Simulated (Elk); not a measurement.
# Second-order optical response of AgI (Iodargyrite)

Wanted: χ(2) of AgI (Iodargyrite) below and across the gap. The cell comes from an older database entry, whose edges can differ from later determinations, mostly by under a per cent.

Calculated with Elk 11.2.3 (patched build); DFT, PBE, all-electron APW+lo, Dirac cores, scalar-relativistic bands, independent-particle optical response without local fields.

This is a report of a sequence of runs, with most program output left out.

The database entry behind the starting cell is an old determination (1935), so it need not match the best structure at ambient conditions.

### Step 1. Starting point

It takes space group P6_3mc (No. 186, hexagonal). The conventional cell has a = 4.590 Å, b = 4.590 Å, c = 7.520 Å, α = 90.00°, β = 90.00°, γ = 120.00°. I has 4 Ag at 2.78 to 2.82 Å nearest. Ag has 4 I at 2.78 to 2.82 Å nearest. Farther neighbours and most contacts between anions are not listed.

### Step 2. Ground state

First the ground state: is it a metal or has it a gap?

This step: DFT, PBE, all-electron APW+lo, Dirac cores, scalar-relativistic bands, ground state (Elk 11.2.3 (patched build)).

File elk.in:

```
tasks
  0
  120

xctype
  20

nempty
  14

lorbcnd
  .true.

rgkmax
  7.0

swidth
  0.0018375

maxscl
  100

epsengy
  1e-05

sppath
  './'

avec
  8.673842912064 0.000000000000 0.000000000000
  -4.336921456032 7.511768310283 0.000000000000
  0.000000000000 0.000000000000 14.210740457186

atoms
  2
  'I.in'
  2
  0.333333333333 0.666666666667 0.500000000000   0.000 0.000 0.000
  0.666666666667 0.333333333333 0.000000000000   0.000 0.000 0.000
  'Ag.in'
  2
  0.333333333333 0.666666666667 0.130000000000   0.000 0.000 0.000
  0.666666666667 0.333333333333 0.630000000000   0.000 0.000 0.000

ngridk
  8 8 4
```

Command:

```sh
$ OMP_NUM_THREADS=4 elk
```

Run time: 53 s. Hardware: 4 threads of Arm Neoverse V2, shared host; peak memory 0.26 GiB; 3.4 min of CPU time.

Read-outs, printed or worked out from the files:

```
total energy           : -24873 Ha
Fermi energy           : 3.007 eV
DOS at the Fermi level : 9.81e-7 states/eV/cell
gap on the k-mesh      : 1.341 eV
direct gap on the mesh : 1.341 eV
```

There is a gap, 1.34 eV on this mesh (points off the mesh can give less).

### Step 3. Independent particles

With the density converged, the vertical transitions are summed over the zone.

This step: DFT, PBE, all-electron APW+lo, Dirac cores, scalar-relativistic bands, independent-particle optical response without local fields (Elk 11.2.3 (patched build)).

elk.in: that of step 2 with these lines changed.

```diff
@@ -1,4 +1,7 @@
 tasks
-  0
-  120
+  121
+
+optcomp
+  1 1
+  3 3
 
@@ -17,9 +20,7 @@
 swidth
-  0.0018375
+  0.0055124
 
-maxscl
-  100
-
-epsengy
-  1e-05
+wplot
+  400 100 0
+  0.0 0.80849
```

Command:

```sh
$ OMP_NUM_THREADS=4 elk
```

Run time: 3.4 s. Hardware: 4 threads; peak memory 0.06 GiB.

Read-outs, printed or worked out from the files:

* electronic dielectric constant ε∞, mean over x, y and z (by symmetry where fewer were run): 5.617
* main peak of Im epsilon, first axis: 6.097 eV

The Im ε has structure finer than the step of the table below, so its rows give means over 0.5 eV, whole bins alone (the curve runs from 0 to 21.9 eV). Peaks (eV: height): E ∥ x 6.11: 8.42, 7.04: 7.70; E ∥ z 2.09: 2.24, 4.02: 5.87, 4.68: 6.03, 6.16: 9.12, 6.93: 7.45.

Values under the direct gap are tails of Lorentzian lines. Im ε against photon energy; means over each step:

```tsv
photon energy (eV)	E ∥ x	E ∥ z
0.5	0.0548	0.0578
1.0	0.268	0.256
1.5	0.637	0.753
2.0	1.11	1.49
2.5	1.28	0.966
3.0	1.77	1.94
3.5	2.81	2.71
4.0	3.95	4.64
4.5	4.17	4.94
5.0	4.45	4.98
5.5	4.95	4.49
6.0	7.57	7.71
6.5	6.92	6.44
7.0	7.31	7.14
7.5	5.90	6.17
8.0	4.30	4.20
8.5	2.92	3.11
9.0	2.82	3.10
9.5	2.17	2.28
10.0	1.89	1.81
10.5	1.70	1.65
11.0	1.44	1.24
11.5	1.26	1.14
12.0	0.987	1.01
12.5	1.00	0.986
13.0	0.969	0.908
13.5	0.844	0.806
14.0	0.886	0.971
14.5	0.921	0.997
15.0	0.947	1.01
15.5	0.923	0.839
16.0	0.868	0.831
16.5	0.739	0.704
17.0	0.679	0.629
17.5	0.567	0.567
18.0	0.530	0.500
18.5	0.498	0.516
19.0	0.480	0.515
19.5	0.451	0.445
20.0	0.471	0.420
20.5	0.452	0.394
21.0	0.378	0.391
21.5	0.340	0.329
```

### Step 4. Second-harmonic generation

The second-order response, which needs sums over three bands.

This step: DFT, PBE, all-electron APW+lo, Dirac cores, scalar-relativistic bands, independent-particle second-harmonic generation (Elk 11.2.3 (patched build)).

elk.in: that of step 3 with these lines changed.

```diff
@@ -1,7 +1,8 @@
 tasks
-  121
+  125
 
 optcomp
-  1 1
-  3 3
+  1 1 3
+  3 1 1
+  3 3 3
 
@@ -20,7 +21,7 @@
 swidth
-  0.0055124
+  0.0018375
 
 wplot
-  400 100 0
-  0.0 0.80849
+  240 100 0
+  0.0 0.2205
```

Command:

```sh
$ OMP_NUM_THREADS=4 elk
```

It took 6.3 s on 4 threads; peak memory 0.06 GiB.

Read-outs, printed or worked out from the files:

```
largest chi(2) component at low energy : 12.12 pm/V
largest chi(2) at a resonance          : 923.8 pm/V
```

Table of |χ(2)(−2ω;ω,ω)| by pump photon energy:

```tsv
pump photon energy (eV)	xxz (pm/V)	zxx (pm/V)	zzz (pm/V)
0.25	12.7	9.29	7.28
0.50	15.3	9.63	3.32
0.75	11.5	14.7	37.4
1.00	25.2	17.8	57.2
1.25	17.4	23.4	84.8
1.50	30.9	34.4	54.3
1.75	30.3	47.2	120
2.00	29.5	39.3	165
2.25	8.50	77.5	204
2.50	39.1	123	323
2.75	118	142	245
3.00	151	90.9	215
3.25	61.0	164	365
3.50	144	148	325
3.75	182	194	269
4.00	81.7	118	813
4.25	181	56.3	394
4.50	17.0	82.1	127
4.75	20.2	13.6	81.5
5.00	74.4	46.2	38.2
5.25	19.1	48.4	6.36
5.50	16.5	32.2	52.6
5.75	6.68	12.7	54.5
```

### Step 5. Summary of results

- electronic dielectric constant ε∞, mean over x, y and z (by symmetry where fewer were run) (independent particles): 5.62
- main peak of Im epsilon, first axis: 6.10 eV
- largest chi(2) component at low energy (second-harmonic generation, xxz): 12.1 pm/V

The largest component at low energy is 12.1 pm/V; the highest resonance of the components run reaches 924 pm/V on the program's fine grid, a height that hangs on mesh and broadening. Excitons and phonon-assisted transitions are missing, and so are local fields; PBE gaps are as a rule too small, which pulls the onset down and ε∞ up. Spin-orbit coupling is left out although heavy atoms are present. The sum runs over mesh points, so small or evenly spaced maxima can still be ripples of the mesh. The mesh misses the corner K of the hexagonal zone, so gaps read from it can be too wide where band edges lie there. These are independent-particle sums without local fields or excitons, and a gap that is too small makes χ(2) too large. Second-order sums converge slowly in k, and this mesh is coarse, so single components can be off by a large factor. Besides steps told in other documents, this task had 3 steps that ran out of time; those not told in a step above aren't shown.

[Machine, clock and banner lines and Python warnings are left out of the logs.]

[Logs are printed without paths, hosts, clocks, repeated set-up lines and the standing remarks that a program may print on its own settings, such as how far it seeks lower states.]

[Hosts, paths, dates, database ids (printed as entryN), source tags and the programs' standing remarks are cut or masked in the printed files.]
